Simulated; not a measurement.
# ScAl3: what the settings do to the optical spectrum, part 2 of 2

Settings are changed, step by step, from a base run on ScAl3.

DFT, PBE, plane-wave PAW, default files, scalar-relativistic, independent-particle optical response without local fields.

So far. Step 4 (Line shape, Fermi-Dirac derivative): The conductivity's main peak above 1 eV stays at 2.01 eV, the Drude plasma energy along the first axis stays at 5.72 eV and the centre of weight of the strongest loss peak stays at 15.0 eV, at 1.3 times the base run's time. Step 5 (All-electron LAPW): The Drude plasma energy along the first axis goes from 5.72 to 5.63 eV and the centre of weight of the strongest loss peak stays at 15.0 eV, at about the same cost.

## Step 6: Norm-conserving files

The geometry of step 2 again, with the potentials and the cutoff changed.

Another family of potentials for the same physics.

This step: DFT, PBE, plane waves, norm-conserving files, scalar-relativistic, independent-particle optical response without local fields.

input.yaml reads:

```yaml
crystal:
  lattice:
    - [4.08780657, 0.0, 0.0]
    - [0.0, 4.08780657, 0.0]
    - [0.0, 0.0, 4.08780657]
  atoms:
    - { symbol: Sc, position: [0.0, 0.0, 0.0] }
    - { symbol: Al, position: [0.5, 0.5, 0.0] }
    - { symbol: Al, position: [0.0, 0.5, 0.5] }
    - { symbol: Al, position: [0.5, 0.0, 0.5] }
kpoints:
  mp_grid: { grid: [7, 7, 7] }
scf:
  occupations: { method: fermi_dirac, width: 0.1 }
hamiltonian:
  xc: pbe
  pseudopotentials: { kind: nc }
output:
  optics:
    e_range: [0, 30]
    de: 0.05
    sigma: 0.1
    drude_damping: 0.2
    nscf_kmesh: { grid: [10, 10, 10] }
    bands: auto
```

The cutoff isn't typed and follows the default for these files.

Run with:

```sh
$ dft run input.yaml --threads 2 --pin off --max-ram 5120MiB --backend cpu --events-out ev --progress --plain --runs-dir out
```

Numbers of over 12 decimals in the logs are rounded to 6 here.

Log:

```text
[...]
Crystal: 4 atoms, lattice volume = 68.308 Å³
Basis set: ecut = 1061.244064 eV, 5377 PW (Γ)
Bands: 14, of which v1, the nominal top of the filled ones, is band 10 counted from 1 (9 counted from 0)
[...]
k-points: 20 of 343
[...]
SCF 1 converged in 7 iterations: F = -1820.582882 eV  dr2 = 5.92e-9
[...]
SCF converged after 7 iterations
Free energy (F): -1820.582882 eV
[...]
Fermi energy:    9.176196 eV
[...]
(head of the table of spectra)
# intraband_term = drude
# n_periodic_directions = 3
[...]
# eps1_interband_at_0_completed(xx yy zz) = 73.285202 73.285202 73.285202
# k_sum = mesh_cells
# eps2_relative_error = 0.0026
# drude_weight_relative_error = 0.0013
# eps1_interband_at_0_relative_error = 0.0130
# f_sum_interband_n_eff(xx yy zz) = 14.569490 14.569490 14.569490
# f_sum_interband_n_eff_momentum_only(xx yy zz) = 20.088655 20.088655 20.088655
# fermi_ev = 9.231783
# fermi_mp_grid = 10 10 10
# fermi_mp_shift = 0 0 0
# occupation_method = fermi_dirac
# smearing_width_ev = 1e-1
# drude_damping_ev = 2e-1
[...]
# drude_plasma_energy_ev(xx yy zz) = 5.726521 5.726521 5.726521
# f_sum_intraband_n_eff(xx yy zz) = 1.624569 1.624569 1.624569
# f_sum_n_eff(xx yy zz) = 16.194058 16.194058 16.194058 of n_electrons = 20.000000
```

Run time: 77 s. Hardware: 2 threads of Arm Neoverse V1, shared host; peak memory 1.4 GiB.

Read-outs, printed or worked out from the files:

```
main peak of the optical conductivity above 1 eV, first axis : 2.009 eV
centre of weight of the strongest loss peak in the window    : 14.96 eV
Drude plasma energy, first axis                              : 5.727 eV
bands summed                                                 : 58
spectra valid up to                                          : 32.57 eV
program's estimate of the k-sum error in Im epsilon          : 0.26 %
electrons in the f-sum                                       : 16.19
```

The Im ε has structure finer than the step of the table below, so its rows give means over 1 eV, whole bins alone (the curve runs from 0.3 to 30 eV). Peaks (eV: height): base run 1.9: 41.9; norm-conserving files 2.0: 41.9.

The runs together. Table of Im ε by photon energy; means over each step:

| photon energy (eV) | base run | norm-conserving files |
| --- | --- | --- |
| 1 | 26.6 | 26.6 |
| 2 | 35.4 | 35.4 |
| 3 | 18.3 | 18.3 |
| 4 | 14.1 | 14.1 |
| 5 | 10.3 | 10.3 |
| 6 | 4.59 | 4.60 |
| 7 | 2.17 | 2.17 |
| 8 | 0.972 | 0.976 |
| 9 | 0.527 | 0.525 |
| 10 | 0.351 | 0.350 |
| 11 | 0.226 | 0.223 |
| 12 | 0.146 | 0.143 |
| 13 | 0.108 | 0.105 |
| 14 | 0.0756 | 0.0729 |
| 15 | 0.0664 | 0.0638 |
| 16 | 0.0663 | 0.0617 |
| 17 | 0.0668 | 0.0628 |
| 18 | 0.0482 | 0.0455 |
| 19 | 0.0421 | 0.0393 |
| 20 | 0.0377 | 0.0349 |
| 21 | 0.0367 | 0.0337 |
| 22 | 0.0380 | 0.0345 |
| 23 | 0.0350 | 0.0324 |
| 24 | 0.0287 | 0.0261 |
| 25 | 0.0305 | 0.0261 |
| 26 | 0.0280 | 0.0248 |
| 27 | 0.0355 | 0.0306 |
| 28 | 0.277 | 0.275 |
| 29 | 0.594 | 0.609 |

The conductivity's main peak above 1 eV stays at 2.01 eV, the Drude plasma energy along the first axis hardly moves (5.723 to 5.727 eV) and the centre of weight of the strongest loss peak stays at 15.0 eV, at 2.1 times the base run's time.

## Step 7: A changed input

In this try the input is made faulty on purpose, to show what that does.

This step: DFT, PBE, plane-wave PAW, default files, scalar-relativistic, independent-particle optical response without local fields.

input.yaml, the sections that differ from step 6:

```yaml
crystal:
  lattice:
    - [4.08780657, 0.0, 0.0]
    - [0.0, 4.08780657, 0.0]
    - [0.0, 0.0, 4.08780657]
  atoms:
    - { symbol: Sc, position: [0.0, 0.0, 0.0], spin: 2.0 }
    - { symbol: Al, position: [0.5, 0.5, 0.0] }
    - { symbol: Al, position: [0.0, 0.5, 0.5] }
    - { symbol: Al, position: [0.5, 0.0, 0.5] }
scf:
  occupations: { method: fermi_dirac, width: 0.1 }
  max_iter: 80
hamiltonian:
  xc: pbe
  pseudopotentials: { kind: paw }
# kpoints, output: as in step 6
```

Log:

```text
Error: inconsistent input (magnetization.spin_polarized): false but per-atom `spin:`, `per_species`, `initial_magnetization`, `magnetic_field`, or `spin_locking` is set
```

Run time: 0.01 s. Hardware: 2 threads; peak memory 0.09 GiB.

The run ended with an error.

The program's message: “Error: inconsistent input (magnetization.spin_polarized): false but per-atom `spin:`, `per_species`, `initial_magnetization`, `magnetic_field`, or `spin_locking` is set”

The change that led to it: crystal.atoms[0].spin = 2.0.

The base run's input doesn't have this fault.

## Step 8: Cost and result

Missteps, static runs and runs along another axis are left out of this table.

Times are for 2 threads of Arm Neoverse V1, shared host. The runs compared:

| no. | run | Drude plasma energy, first axis (eV) | centre of weight of the strongest loss peak in the window (eV) | time | memory (GiB) |
| --- | --- | --- | --- | --- | --- |
| 1 | spectrum | 5.723 | 14.95 | 37 s | 1.2 |
| 2 | functional PBEsol | 5.720 | 14.94 | 37 s | 1.2 |
| 3 | line shape, Fermi-Dirac derivative | 5.723 | 14.95 | 48 s | 1.1 |
| 4 | all-electron LAPW (k not converged) | 5.629 | 14.97 | 46 s | 0.47 |
| 5 | norm-conserving files | 5.727 | 14.96 | 77 s | 1.4 |

## Step 9: Outcome

```
main peak of the optical conductivity above 1 eV, first axis          : 2.01 eV
Drude plasma energy, first axis                                       : 5.72 eV
centre of weight of the strongest loss peak in the window, first axis : 15.0 eV
```

**Reading.** The Drude plasma energy along the first axis, missteps apart, moves most in “all-electron LAPW” (-2 %, partly through the sum over k). It changes by under 1 % in “norm-conserving files”, “functional PBEsol” and “line shape, Fermi-Dirac derivative”. Along x the bare Drude plasma energy is 5.7 eV; Re ε first rises through zero at 1.02 eV, far lower, because interband transitions screen the carriers. Im ε is 22 there, so the loss peak at that energy is weak. Across the runs of step 8 the Drude plasma energy, first axis runs from 5.629 eV (all-electron LAPW (k not converged)) to 5.727 eV (norm-conserving files), while the wall time spans a factor of 2.1. In the base run ε includes the program's bounded estimate of what the bands above those summed add. The carriers' damping of 0.2 eV is typed, not computed; at 0.8 eV the carriers give 46 % of Im ε along the first axis; the rest comes from the sum over bands, which at low energy also holds close bands and the noise of the mesh. The Fermi-Dirac width of 0.1 eV acts as an electron temperature of 1200 K in the carriers' term.

[Logs are printed without paths, hosts, clocks, repeated set-up lines and the standing remarks that a program may print on its own settings, such as how far it seeks lower states.]

[Hosts, paths, dates, database ids (printed as entryN), source tags and the programs' standing remarks are cut or masked in the printed files.]
